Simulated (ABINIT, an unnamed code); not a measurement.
# A GW chain in ABINIT: Ba2H6Ru (Fm-3m)

How does a plane-wave GW calculation on Ba2H6Ru (Fm-3m) run from the first input to the gap?

Method: LDA and many-body steps on it, plane waves, in ABINIT 10.8.3.

### 1. The structure

It takes space group Fm-3m (No. 225, cubic). Conventional cell: a = 8.067 Å, b = 8.067 Å, c = 8.067 Å, α = 90.00°, β = 90.00°, γ = 90.00°. Nearest to Ba lie 12 H at 2.87 Å. Nearest to H lie 1 Ru at 1.73 Å and 4 H at 2.44 Å and 4 Ba at 2.87 Å. Nearest to Ru lie 6 H at 1.73 Å. Farther neighbours are not listed.

The cell and positions are those that the Materials Project relaxed with its own functionals (PBE, PBE+U or r2SCAN), kept fixed. Spin-orbit coupling is left out unless a step names it.

### 2. Ground state

This step: ABINIT 10.8.3; DFT, LDA, plane waves, norm-conserving pseudopotentials.

The ground-state density comes first.

run.abi

```
acell 3*1.0 Angstrom
rprim 
  -0.000000000000 4.033653720000 4.033653720000
  4.033653720000 -0.000000000000 4.033653720000
  4.033653720000 4.033653720000 -0.000000000000
ntypat 3
znucl 56 1 44
natom 9
typat 1 1 2 2 2 2 2 2 3
xred 
  0.750000000000 0.750000000000 0.750000000000
  0.250000000000 0.250000000000 0.250000000000
  0.785767060000 0.785767060000 0.214232940000
  0.214232940000 0.785767060000 0.214232940000
  0.785767060000 0.214232940000 0.214232940000
  0.214232940000 0.214232940000 0.785767060000
  0.785767060000 0.214232940000 0.785767060000
  0.214232940000 0.785767060000 0.785767060000
  0.000000000000 0.000000000000 0.000000000000
pp_dirpath "pseudos"
pseudos "Ba.upf, H.upf, Ru.upf"
ecut 40
ngkpt 4 4 4
nshiftk 1
shiftk 0 0 0
kptopt 1
chksymbreak 0
nband 29
occopt 1
tolvrs 1e-10
nstep 60
prtwf 0
optforces 0
optstress 0
indata_prefix "in"
outdata_prefix "out"
tmpdata_prefix "tmp"
```

Started as:

```sh
$ OMP_NUM_THREADS=1 mpirun -n 4 abinit run.abi > log
```

Numbers of over 12 decimals in the logs are rounded to 6 here.

The program printed:

```text
.Version 10.8.3 of ABINIT. v10.8.2 released Aug 2026.

 Symmetries : space group Fm -3 m (#225); Bravais cF (face-center cubic)
================================================================================
 Values of the parameters that define the memory need of the present run
     intxc =       0    ionmov =       0      iscf =       7    lmnmax =       6
     lnmax =       6     mgfft =      64  mpssoang =       3    mqgrid =    3001
     natom =       9  nloc_mem =       1    nspden =       1   nspinor =       1
    nsppol =       1      nsym =      48    n1xccc =    2501    ntypat =       3
    occopt =       1   xclevel =       1
-    mband =          29        mffmem =           1         mkmem =           2
       mpw =       10726          nfft =      262144          nkpt =           8
================================================================================
  Rough estimation (10% accuracy) of disk space for files :
================================================================================

--------------------------------------------------------------------------------
------------- Echo of variables that govern the present computation ------------
--------------------------------------------------------------------------------
 -outvars: echo values of preprocessed input variables --------
            acell      1.8897261259E+00  1.8897261259E+00  1.8897261259E+00 Bohr

      chksymbreak           0
             ecut      4.00000000E+01 Hartree
-          fftalg         312

              ixc       -1012
              kpt      0.00000000E+00  0.00000000E+00  0.00000000E+00
                       2.50000000E-01  0.00000000E+00  0.00000000E+00
                       5.00000000E-01  0.00000000E+00  0.00000000E+00
                       2.50000000E-01  2.50000000E-01  0.00000000E+00
                       5.00000000E-01  2.50000000E-01  0.00000000E+00
                      -2.50000000E-01  2.50000000E-01  0.00000000E+00
                       5.00000000E-01  5.00000000E-01  0.00000000E+00
                      -2.50000000E-01  5.00000000E-01  2.50000000E-01
         kptrlatt        4    0    0      0    4    0      0    0    4
          kptrlen      4.31193761E+01
P           mkmem           2
            natom           9
            nband          29
            ngfft          64      64      64
             nkpt           8
            nstep          60
             nsym          48
           ntypat           3
              occ      2.000000  2.000000  2.000000  2.000000  2.000000  2.000000
                       2.000000  2.000000  2.000000  2.000000  2.000000  2.000000
                       2.000000  2.000000  2.000000  2.000000  2.000000  2.000000
                       2.000000  2.000000  2.000000  0.000000  0.000000  0.000000
                       0.000000  0.000000  0.000000  0.000000  0.000000
        optforces           0
        optstress           0
            prtwf           0
            rprim     -0.0000000000E+00  4.0336537200E+00  4.0336537200E+00
                       4.0336537200E+00 -0.0000000000E+00  4.0336537200E+00
                       4.0336537200E+00  4.0336537200E+00 -0.0000000000E+00
          spgroup         225

           tolvrs      1.00000000E-10

             xred      7.5000000000E-01  7.5000000000E-01  7.5000000000E-01
                       2.5000000000E-01  2.5000000000E-01  2.5000000000E-01
[...]
znucl       56.00000    1.00000   44.00000

================================================================================

 chkinp: Checking input parameters for consistency.

================================================================================
== DATASET  1 ==================================================================
-   mpi_nproc: 4, omp_nthreads: 1 (-1 if OMP is not activated)

--- !DatasetInfo
iteration_state: {dtset: 1, }
dimensions: {natom: 9, nkpt: 8, mband: 29, nsppol: 1, nspinor: 1, nspden: 1, mpw: 10726, }
cutoff_energies: {ecut:  40.0, pawecutdg:  -1.0, }
electrons: {nelect:   4.20000000E+01, charge:   0.00000000E+00, occopt:   1.00000000E+00, tsmear:   1.00000000E-02, }

 Real(R)+Recip(G) space primitive vectors, cartesian coordinates (Bohr,Bohr^-1):
 R(1)=  0.0000000  7.6225008  7.6225008  G(1)= -0.0655953  0.0655953  0.0655953
 R(2)=  7.6225008  0.0000000  7.6225008  G(2)=  0.0655953 -0.0655953  0.0655953
 R(3)=  7.6225008  7.6225008  0.0000000  G(3)=  0.0655953  0.0655953 -0.0655953
 Unit cell volume ucvol=  8.8577299E+02 bohr^3
 Angles (23,13,12)=  6.00000000E+01  6.00000000E+01  6.00000000E+01 degrees

 getcut: wavevector=  0.0000  0.0000  0.0000  ngfft=  64  64  64
         ecut(hartree)=     40.000   => boxcut(ratio)=   2.08532

--- Pseudopotential description ------------------------------------------------
- Ba Generated using ONCVPSP code by D. R. Hamann
- 56.00000  10.00000  180309                  znucl, zion, pspdat
12 -1012 2 -1 1912                            pspcod,pspxc,lmax,lloc,mmax
     nproj     2     2     2
  pspatm : epsatm=   25.95172157
         --- l  ekb(1:nproj) -->
[...]
pspatm: atomic psp has been read  and splines computed

- H Generated using ONCVPSP code by D. R. Hamann
-  1.00000   1.00000  180309                  znucl, zion, pspdat
12 -1012 1 -1 1180                            pspcod,pspxc,lmax,lloc,mmax
     nproj     2     1     0
  pspatm : epsatm=    0.35439867
         --- l  ekb(1:nproj) -->
[...]
1   -0.275071
 pspatm: atomic psp has been read  and splines computed

- Ru Generated using ONCVPSP code by D. R. Hamann
- 44.00000  16.00000  180309                  znucl, zion, pspdat
12 -1012 2 -1 1548                            pspcod,pspxc,lmax,lloc,mmax
     nproj     2     2     2
  pspatm : epsatm=   20.30498890
         --- l  ekb(1:nproj) -->
[...]
pspatm: atomic psp has been read  and splines computed

   3.12206261E+03                                ecore*ucvol(ha*bohr**3)
--------------------------------------------------------------------------------

_setup2: Arith. and geom. avg. npw (full set) are   10707.922   10707.911

================================================================================

--- !BeginCycle
iteration_state: {dtset: 1, }
solver: {iscf: 7, nstep: 60, nline: 4, wfoptalg: 0, }
tolerances: {tolvrs: 1.00E-10, }

     iter   Etot(hartree)      deltaE(h)  residm     vres2
 ETOT  1  -160.89212496135    -1.609E+02 5.066E-02 6.197E+02
 ETOT  2  -160.77848299892     1.136E-01 4.723E-03 3.378E+03
 ETOT  3  -161.10432959410    -3.258E-01 4.897E-03 6.055E+01
 ETOT  4  -161.10763039017    -3.301E-03 1.232E-03 2.276E+00
 ETOT  5  -161.10776231074    -1.319E-04 2.392E-04 3.561E-01
 ETOT  6  -161.10776584336    -3.533E-06 3.673E-04 6.694E-02
 ETOT  7  -161.10777170297    -5.860E-06 7.123E-05 1.470E-03
 ETOT  8  -161.10777182115    -1.182E-07 1.010E-04 8.283E-05
 ETOT  9  -161.10777182646    -5.306E-09 2.402E-05 9.103E-06
 ETOT 10  -161.10777182716    -7.049E-10 2.667E-05 1.595E-08
 ETOT 11  -161.10777182715     1.080E-11 9.637E-06 4.319E-11

 At SCF step   11       vres2   =  4.32E-11 < tolvrs=  1.00E-10 =>converged.

--- !ResultsGS
iteration_state: {dtset: 1, }
comment   : Summary of ground state results
lattice_vectors:
- [ -0.0000000,   7.6225008,   7.6225008, ]
- [  7.6225008,  -0.0000000,   7.6225008, ]
- [  7.6225008,   7.6225008,  -0.0000000, ]
lattice_lengths: [  10.77984,   10.77984,   10.77984, ]
lattice_angles: [ 60.000,  60.000,  60.000, ] # degrees, (23, 13, 12)
lattice_volume:   8.8577299E+02
convergence: {deltae:  1.080E-11, res2:  4.319E-11, residm:  9.637E-06, diffor:  0.000E+00, }
etotal    :  -1.61107772E+02
entropy   :   0.00000000E+00
fermie    :   1.63774814E-01
cartesian_stress_tensor: null
pressure_GPa: null
xred      :
- [  7.5000E-01,   7.5000E-01,   7.5000E-01, Ba]
- [  2.5000E-01,   2.5000E-01,   2.5000E-01, Ba]
- [  7.8577E-01,   7.8577E-01,   2.1423E-01,  H]
- [  2.1423E-01,   7.8577E-01,   2.1423E-01,  H]
- [  7.8577E-01,   2.1423E-01,   2.1423E-01,  H]
- [  2.1423E-01,   2.1423E-01,   7.8577E-01,  H]
- [  7.8577E-01,   2.1423E-01,   7.8577E-01,  H]
- [  2.1423E-01,   7.8577E-01,   7.8577E-01,  H]
- [  0.0000E+00,   0.0000E+00,   0.0000E+00, Ru]
cartesian_forces: null
force_length_stats: {min: null, max: null, mean: null, }

 Integrated electronic density in atomic spheres:
 ------------------------------------------------
 Atom  Sphere_radius  Integrated_density
[...]
================================================================================

 ----iterations are completed or convergence reached----

 Mean square residual over all n,k,spin=   14.853E-08; max=  96.366E-07
 reduced coordinates (array xred) for    9 atoms
[...]
0.785767060000      0.214232940000      0.214232940000
       0.214232940000      0.214232940000      0.785767060000
       0.785767060000      0.214232940000      0.785767060000
       0.214232940000      0.785767060000      0.785767060000
       0.000000000000      0.000000000000      0.000000000000
 rms dE/dt=  0.0000E+00; max dE/dt=  0.0000E+00; dE/dt below (all hartree)
    1       0.000000000000      0.000000000000      0.000000000000
    2       0.000000000000      0.000000000000      0.000000000000
    3       0.000000000000      0.000000000000      0.000000000000
    4       0.000000000000      0.000000000000      0.000000000000
    5       0.000000000000      0.000000000000      0.000000000000
    6       0.000000000000      0.000000000000      0.000000000000
    7       0.000000000000      0.000000000000      0.000000000000
    8       0.000000000000      0.000000000000      0.000000000000
    9       0.000000000000      0.000000000000      0.000000000000

 cartesian coordinates (angstrom) at end:
    1      6.050481     6.050481     6.050481
[...]
5      1.728283     4.033654     4.033654
    6      4.033654     4.033654     1.728283
    7      4.033654     6.339024     4.033654
    8      6.339024     4.033654     4.033654
    9      0.000000     0.000000     0.000000
 length scales=  1.889726125908  1.889726125908  1.889726125908 bohr
              =  1.000000000000  1.000000000000  1.000000000000 angstroms
 prteigrs : about to open file out_EIG
 Fermi (or HOMO) energy (hartree) =   0.16377   Average Vxc (hartree)=  -0.34940
 Eigenvalues (hartree) for nkpt=   8  k points:
 kpt#   1, nband= 29, wtk=  0.01563, kpt=  0.0000  0.0000  0.0000 (reduced coord)
  -2.43417   -1.33537   -1.33537   -1.33537   -0.82342   -0.81789   -0.28551   -0.28551
  -0.28551   -0.26752   -0.26752   -0.26752   -0.04010    0.02143    0.02143    0.07171
   0.07171    0.07171    0.16377    0.16377    0.16377    0.26126    0.26126    0.29601
   0.41299    0.41299    0.41305    0.41735    0.41735
 prteigrs : prtvol=0 or 1, do not print more k-points.

--- !EnergyTerms
iteration_state     : {dtset: 1, }
comment             : Components of total free energy in Hartree
kinetic             :  4.87594939319981E+01
hartree             :  4.55979866155079E+01
xc                  : -3.24093142285684E+01
Ewald energy        : -9.58667555591872E+01
psp_core            :  3.52467577420531E+00
local_psp           : -1.44761120942991E+02
non_local_psp       :  1.40472625818865E+01
total_energy        : -1.61107771827149E+02
total_energy_eV     : -4.38396580641793E+03
band_energy         : -1.79439958398315E+01

== END DATASET(S) ==============================================================
================================================================================

 -outvars: echo values of variables after computation  --------
           etotal     -1.6110777183E+02
            nband          29
             nkpt           8
          spgroup         225
 [... the other variables as echoed above ...]

 Calculation completed.
```

Wall time 45 s (4 MPI ranks of Arm Neoverse N1, shared host); peak memory 0.53 GiB; 3 min of CPU time.

Numbers from this step:

```yaml
total_energy: -4383.9658 eV
gap: 1.676 eV
k_of_the_valence_top: 0, 0, 0
k_of_the_conduction_bottom: 0.5, 0.5, 0
least_direct_gap: 1.908 eV
```

The gap is indirect, with the least direct gap 0.23 eV higher.

(Continued in part 2 of 3.)

[Paths, hosts, dates, memory and timing lines, banners, echoed tables and standing remarks are left out of the program output.]

[Logs are printed without paths, hosts, clocks, repeated set-up lines and the standing remarks that a program may print on its own settings, such as how far it seeks lower states.]

[Runs of the session that timed out or met a known fault of the program may be left out.]

[Hosts, paths, dates, database ids (printed as entryN), source tags and the programs' standing remarks are cut or masked in the printed files.]

[G0W0 gaps are taken among the corrected bands and points alone; a level outside them can change the order at an edge.]

[Where the unnamed code stands beside ABINIT at settings called matched, ABINIT's density can come from a denser mesh and the files from another edition; pairs whose starting gaps differed by over 0.03 eV were left out, so agreement reads better than it is.]
